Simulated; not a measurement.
# Band gap of Si3N4 (Fd-3m) from density functionals to GW, part 2 of 3

Wanted: a ladder of band gaps for Si3N4 (Fd-3m), from density functionals to G0W0.

Density functionals, hybrids and G0W0, plane waves, PAW. Known limits of the many-body steps: finite bands, screening cutoff and k mesh; no spin-orbit coupling in G0W0.

So far. Step 5 (r2SCAN on the 6×6×6 mesh): Over mesh and listed points the gap is 3.930 eV, from k = (0.000, 0.167, -0.167) to k = Γ. The least direct gap found is 3.961 eV, at k = Γ. The pressure in this cell is -7 GPa; the cell is kept. r2SCAN against PBE: 3.930 − 3.344 = +0.586 eV. The runs also differ in plane-wave cutoff (420 eV and 500 eV), so how much of this comes from the functional alone is not known.

In doubt: masses and optical values from hybrid runs of this build are listed as unsure (step 10), which bears on the screening that GW takes from such a start.

## 7. PBE0 on the 4×4×4 mesh

PBE0 mixes in a quarter of exact exchange at all distances.

This step: DFT, PBE0, plane waves, PAW.

File input.yaml:

```yaml
crystal:
  lattice:
    - [0.0, 3.893718, 3.893718]
    - [3.893718, 0.0, 3.893718]
    - [3.893718, 3.893718, 0.0]
  atoms:
    - { symbol: Si, position: [0.125, 0.125, 0.625] }
    - { symbol: Si, position: [0.125, 0.625, 0.125] }
    - { symbol: Si, position: [0.625, 0.125, 0.125] }
    - { symbol: Si, position: [0.125, 0.125, 0.125] }
    - { symbol: Si, position: [0.75, 0.75, 0.75] }
    - { symbol: Si, position: [0.5, 0.5, 0.5] }
    - { symbol: "N", position: [0.367563, 0.367563, 0.367563] }
    - { symbol: "N", position: [0.352689, 0.882437, 0.882437] }
    - { symbol: "N", position: [0.882437, 0.882437, 0.352689] }
    - { symbol: "N", position: [0.882437, 0.352689, 0.882437] }
    - { symbol: "N", position: [0.367563, 0.367563, 0.897311] }
    - { symbol: "N", position: [0.367563, 0.897311, 0.367563] }
    - { symbol: "N", position: [0.882437, 0.882437, 0.882437] }
    - { symbol: "N", position: [0.897311, 0.367563, 0.367563] }
kpoints:
  mp_grid: { grid: [4, 4, 4] }
  band_path:
    path:
      - [0.0, 0.0, 0.0]
      - [0.5, 0.0, 0.5]
      - [0.625, 0.25, 0.625]
      - [0.375, 0.375, 0.75]
      - [0.5, 0.5, 0.5]
      - [0.5, 0.25, 0.75]
      - [0.0, 0.1666666667, -0.1666666667]
    npoints: 1
hamiltonian:
  xc: pbe0
scf:
  occupations: { method: fixed }
  n_extra_bands: 8
output:
  eigenvalues: true
```

Started as:

```
$ dft run input.yaml --threads 24 --pin off --max-ram 82944MiB --backend cuda --events-out ev --progress --plain --runs-dir out --devices 1 --max-vram 78GiB
```

Numbers of over 12 decimals in the logs are rounded to 6 here.

The program printed:

```text
[...]
GPUs: using 1 of 1 available (devices: 1).
[...]
GPU FFT provider: cuFFT
GPU libraries: cuBLAS 13.8.1, cuFFT 12.4.0, cuSOLVER 12.3.2
[...]
Crystal: 14 atoms, lattice volume = 118.066 Å³
Basis set: ecut = 420 eV, 2277 PW (Γ)
Bands: 40, of which v1, the nominal top of the filled ones, is band 32 counted from 1 (31 counted from 0)
Symmetry: 48 space group operations
[...]
k-points: 8 of 64
[...]
Fermi energy:    9.675242 eV
[...]
--- Band table (eV; the first three rows and the last of 8) ---
  k-point 0: bands = [... 28 lower, 9.5182, 9.6601, 9.6601, 9.6601, 15.1027, 15.1027, 15.1027, 16.7965, ... 4 higher]
  k-point 1: bands = [... 28 lower, 9.1641, 9.2077, 9.5536, 9.5536, 15.8975, 16.1551, 16.1551, 17.9521, ... 4 higher]
  k-point 2: bands = [... 28 lower, 9.1882, 9.1882, 9.3404, 9.3404, 16.7943, 17.6500, 17.6500, 18.2303, ... 4 higher]
  k-point 7: bands = [... 28 lower, 8.5648, 8.5648, 8.9142, 8.9142, 18.5908, 18.5908, 19.1803, 19.1803, ... 4 higher]
[key lines of the parts left out:]
Free energy (F): -6904.669580 eV
```

Elapsed: 5.4 s, on 1 × NVIDIA GB200 (shared by 2 runs) with 24 threads of Arm Neoverse V2, shared host; peak memory 1.4 GiB.

Numbers from this step:

```
gap                     : 5.397 eV
valence top at          : k = (0.000, 0.167, -0.167)
conduction bottom at    : Γ
least direct gap        : 5.443 eV
exact-exchange fraction : 0.25
```

Over mesh and listed points the gap is 5.397 eV, from k = (0.000, 0.167, -0.167) to k = Γ. The least direct gap found is 5.443 eV, at k = Γ. On the 4×4×4 mesh alone the same run gives 5.427 eV, so that mesh misses an edge of PBE0: 5.427 − 5.397 = +0.030 eV. PBE0 against HSE06: 5.397 − 4.651 = +0.746 eV, with the same mesh, files and cutoff, and both edges at the same k points.

## 8. DDH-PBE0 on the 4×4×4 mesh

The input asks for a share of exact exchange of one over the crystal's ε∞, which the program works out first.

This step: DFT, dielectric-dependent PBE0 (fraction 1/eps_inf of PBE), plane waves, PAW.

input.yaml: that of step 7 with these lines changed.

```diff
@@ -20,2 +20,3 @@
     - { symbol: "N", position: [0.897311, 0.367563, 0.367563] }
+  host: atoms
 kpoints:
@@ -33,3 +34,6 @@
 hamiltonian:
-  xc: pbe0
+  xc:
+    exchange: pbe
+    correlation: pbe
+    exx: { coeff: inverse_dielectric }
 scf:
```

The program printed:

```text
[...]
the fraction of exact exchange is that of a crystal of Si6N8
GPUs: using 1 of 1 available (devices: 1).
[...]
a weight of exact exchange comes from the crystal, and the text's number only plans the run
Solving k-mesh 4×4×4 for the fraction of exact exchange
[...]
Fermi energy:    9.994248 eV
[...]
--- Band table (eV; the first three rows and the last of 8) ---
  k-point 0: bands = [... 28 lower, 9.8444, 9.9796, 9.9796, 9.9796, 14.9075, 14.9075, 14.9075, 16.5641, ... 4 higher]
  k-point 1: bands = [... 28 lower, 9.4950, 9.5396, 9.8750, 9.8750, 15.6903, 15.9478, 15.9478, 17.7033, ... 4 higher]
  k-point 2: bands = [... 28 lower, 9.5170, 9.5170, 9.6661, 9.6661, 16.5732, 17.4263, 17.4263, 17.9792, ... 4 higher]
  k-point 7: bands = [... 28 lower, 8.9054, 8.9054, 9.2472, 9.2472, 18.3527, 18.3527, 18.9231, 18.9231, ... 4 higher]
[key lines of the parts left out:]
Free energy (F): -6903.420953 eV
```

Elapsed: 7.3 s, on 1 × NVIDIA GB200 (shared by 2 runs) with 24 threads; peak memory 1.7 GiB; 74 s of CPU time.

This step gave:

| Property | Result |
| --- | --- |
| gap | 4.883 eV |
| valence top at | k = (0.000, 0.167, -0.167) |
| conduction bottom at | Γ |
| least direct gap | 4.928 eV |
| exact-exchange fraction | 0.1885 |

Over mesh and listed points the gap is 4.883 eV, from k = (0.000, 0.167, -0.167) to k = Γ. The least direct gap found is 4.928 eV, at k = Γ. On the 4×4×4 mesh alone the same run gives 4.913 eV, so that mesh misses an edge of DDH-PBE0: 4.913 − 4.883 = +0.030 eV. DDH-PBE0 against PBE0: 4.883 − 5.397 = −0.514 eV, with the same mesh, files and cutoff, and both edges at the same k points.

## 9. G0W0@PBE, 4×4×4 mesh, 542 empty bands, screening to 160 eV

G0W0 replaces the xc potential by a self-energy built once from the orbitals of the start. Levels are corrected in the window of bands that the input names, at points of the mesh.

This step: G0W0 on PBE, plane waves, PAW.

input.yaml: that of step 8 with these lines changed.

```diff
@@ -20,24 +20,13 @@
     - { symbol: "N", position: [0.897311, 0.367563, 0.367563] }
-  host: atoms
 kpoints:
   mp_grid: { grid: [4, 4, 4] }
-  band_path:
-    path:
-      - [0.0, 0.0, 0.0]
-      - [0.5, 0.0, 0.5]
-      - [0.625, 0.25, 0.625]
-      - [0.375, 0.375, 0.75]
-      - [0.5, 0.5, 0.5]
-      - [0.5, 0.25, 0.75]
-      - [0.0, 0.1666666667, -0.1666666667]
-    npoints: 1
 hamiltonian:
-  xc:
-    exchange: pbe
-    correlation: pbe
-    exx: { coeff: inverse_dielectric }
+  xc: pbe
 scf:
   occupations: { method: fixed }
-  n_extra_bands: 8
-output:
-  eigenvalues: true
+gw:
+  n_empty_bands: 542
+  ecut_chi: 160.0
+  qp_bands: [v4, c4]
+  qp_kpoints: band_edges
+  screening: { model: contour_deformation }
```

The program printed:

```text
GPUs: using 1 of 1 available (devices: 1).
[...]
Crystal: 14 atoms, lattice volume = 118.066 Å³
Basis set: ecut = 420 eV, 2277 PW (Γ)
Bands: 46, of which v1, the nominal top of the filled ones, is band 32 counted from 1 (31 counted from 0)
Symmetry: 48 space group operations
[...]
k-points: 8 of 64
[...]
1    35     15.3235    -8.5549    -4.4122   -13.5674  0.8320    15.9257    15.9238  root
[...]
7    33     17.6238    -8.0740    -4.8697   -13.6366  0.8189    18.3204    18.3168  root
     7    34     17.6238    -8.0740    -4.8697   -13.6366  0.8189    18.3204    18.3168  root
     7    35     18.1337    -8.3441    -5.0710   -14.2085  0.8152    18.9320    18.9271  root
     7    36     18.1337    -8.3441    -5.0710   -14.2085  0.8152    18.9320    18.9271  root
[key lines of the parts left out:]
SCF converged after 6 iterations
Free energy (F): -6899.797638 eV
Fermi energy:    10.952125 eV
```

Wall time 6.4 s (1 × NVIDIA GB200 (shared by 2 runs) with 24 threads); peak memory 2 GiB.

This step gave:

* bands summed: 574
* RPA ε∞ on this mesh (eigenvalues): 5.067, 5.067, 5.067
* plane waves in the screening matrix: 537
* G0W0 gap over the corrected points: 4.716 eV
* k of the valence top: 0, 0.25, -0.25
* k of the conduction bottom: 0, 0, 0
* starting gap on the mesh: 3.372 eV
* Z at the valence top: 0.7993
* Z at the conduction bottom: 0.8357
* least direct G0W0 gap over the corrected points: 4.738 eV

Over all 8 irreducible mesh points the G0W0 gap is 4.716 eV, from k = (0.000, 0.250, -0.250) to k = Γ. The PBE gap of this run on the mesh is 3.372 eV. The two states that bound the G0W0 gap lie that far apart at the start, so the correction of the gap is 4.716 − 3.372 = +1.344 eV.

## 10. G0W0@HSE06, 4×4×4 mesh, 252 empty bands, screening to 96 eV

This step: G0W0 on HSE06, plane waves, PAW.

input.yaml: that of step 9 with these lines changed.

```diff
@@ -23,3 +23,3 @@
 hamiltonian:
-  xc: pbe
+  xc: hse06
 scf:
@@ -27,4 +27,4 @@
 gw:
-  n_empty_bands: 542
-  ecut_chi: 160.0
+  n_empty_bands: 252
+  ecut_chi: 96
   qp_bands: [v4, c4]
```

The program printed:

```text
GPUs: using 1 of 1 available (devices: 1).
[...]
Crystal: 14 atoms, lattice volume = 118.066 Å³
Basis set: ecut = 420 eV, 2277 PW (Γ)
Bands: 46, of which v1, the nominal top of the filled ones, is band 32 counted from 1 (31 counted from 0)
Symmetry: 48 space group operations
[...]
k-points: 8 of 64
[...]
1    33     15.5350    -8.2693    -4.0814   -12.8964  0.8540    16.0819    16.0807  root
     1    34     15.7900    -8.2366    -4.0778   -12.8551  0.8530    16.3320    16.3307  root
     1    35     15.7900    -8.2366    -4.0778   -12.8551  0.8530    16.3320    16.3307  root
[...]
7    33     18.2117    -7.7276    -4.4311   -12.7291  0.8423    18.7838    18.7820  root
     7    34     18.2117    -7.7276    -4.4311   -12.7291  0.8423    18.7838    18.7820  root
     7    35     18.7988    -7.9918    -4.5758   -13.1922  0.8397    19.4257    19.4235  root
     7    36     18.7988    -7.9918    -4.5758   -13.1922  0.8397    19.4257    19.4235  root
```

Wall time 11 s (1 × NVIDIA GB200 (shared by 2 runs) with 24 threads); peak memory 1.8 GiB.

Numbers from this step:

```
bands summed                                    : 284
RPA ε∞ on this mesh (eigenvalues)               : 4.328, 4.328, 4.328
plane waves in the screening matrix             : 259
G0W0 gap over the corrected points              : 5.056 eV
k of the valence top                            : 0, 0.25, -0.25
k of the conduction bottom                      : 0, 0, 0
starting gap on the mesh                        : 4.681 eV
Z at the valence top                            : 0.8260
Z at the conduction bottom                      : 0.8561
least direct G0W0 gap over the corrected points : 5.074 eV
```

Over all 8 irreducible mesh points the G0W0 gap is 5.056 eV, from k = (0.000, 0.250, -0.250) to k = Γ. The HSE06 gap of this run on the mesh is 4.681 eV. The two states that bound the G0W0 gap lie that far apart at the start, so the correction of the gap is 5.056 − 4.681 = +0.375 eV. G0W0@HSE06 against G0W0@PBE with 284 bands (a further run, in the table below): 5.056 − 4.520 = +0.536 eV, with the same mesh, files and cutoffs, and both edges at the same k points.

## 11. G0W0@PBEsol, 4×4×4 mesh, 252 empty bands, screening to 96 eV

This step: G0W0 on PBEsol, plane waves, PAW.

input.yaml: that of step 10 with these lines changed.

```diff
@@ -23,3 +23,3 @@
 hamiltonian:
-  xc: hse06
+  xc: pbesol
 scf:
```

The program printed:

```text
GPUs: using 1 of 1 available (devices: 1).
[...]
Crystal: 14 atoms, lattice volume = 118.066 Å³
Basis set: ecut = 420 eV, 2277 PW (Γ)
Bands: 46, of which v1, the nominal top of the filled ones, is band 32 counted from 1 (31 counted from 0)
Symmetry: 48 space group operations
[...]
k-points: 8 of 64
[...]
1    35     15.1249    -8.5633    -4.2590   -13.7254  0.8324    16.0325    16.0280  root
[...]
7    33     17.4226    -8.1167    -4.6897   -13.8254  0.8193    18.4496    18.4416  root
     7    34     17.4226    -8.1167    -4.6897   -13.8254  0.8193    18.4496    18.4416  root
     7    35     17.9413    -8.3323    -4.8839   -14.3259  0.8158    19.0610    19.0510  root
     7    36     17.9413    -8.3323    -4.8839   -14.3259  0.8158    19.0610    19.0510  root
[key lines of the parts left out:]
SCF converged after 6 iterations
Free energy (F): -6772.679817 eV
Fermi energy:    10.874812 eV
```

Wall time 2.5 s (1 × NVIDIA GB200 (shared by 2 runs) with 24 threads); peak memory 1.4 GiB; 9 s of CPU time.

Numbers from this step:

| Item | Value |
| --- | --- |
| bands summed | 284 |
| RPA ε∞ on this mesh (eigenvalues) | 5.245, 5.245, 5.245 |
| plane waves in the screening matrix | 259 |
| G0W0 gap over the corrected points | 4.548 eV |
| k of the valence top | 0, 0.25, -0.25 |
| k of the conduction bottom | 0, 0, 0 |
| starting gap on the mesh | 3.248 eV |
| Z at the valence top | 0.8024 |
| Z at the conduction bottom | 0.8360 |
| least direct G0W0 gap over the corrected points | 4.567 eV |

Over all 8 irreducible mesh points the G0W0 gap is 4.548 eV, from k = (0.000, 0.250, -0.250) to k = Γ. The PBEsol gap of this run on the mesh is 3.248 eV. The two states that bound the G0W0 gap lie that far apart at the start, so the correction of the gap is 4.548 − 3.248 = +1.300 eV. G0W0@PBEsol against G0W0@HSE06 with 284 bands: 4.548 − 5.056 = −0.508 eV, with the same mesh, files and cutoffs, and both edges at the same k points.

[end of part 2 of 3]

[Paths, hosts, dates, memory and timing lines, banners, echoed tables and standing remarks are left out of the program output.]

[Logs are printed without paths, hosts, clocks, repeated set-up lines and the standing remarks that a program may print on its own settings, such as how far it seeks lower states.]

[Runs of the session that timed out or met a known fault of the program may be left out.]

[Cells called generated may have been cut or substituted from an entry of the Crystallography Open Database or the Materials Project.]

[Hosts, paths, dates, database ids (printed as entryN), source tags and the programs' standing remarks are cut or masked in the printed files.]

[Where an RPA ε∞ is given, it is that of the G0W0 mesh and is not shown converged in it. Names of k-points follow the symmetry that the program found, which can be lower than the space group named. Band edges on a path are those of the sampled points; other points can move an edge, and change direct to indirect where valleys lie close.]

[Hybrid gaps are those of their k-mesh and are not shown converged in it.]
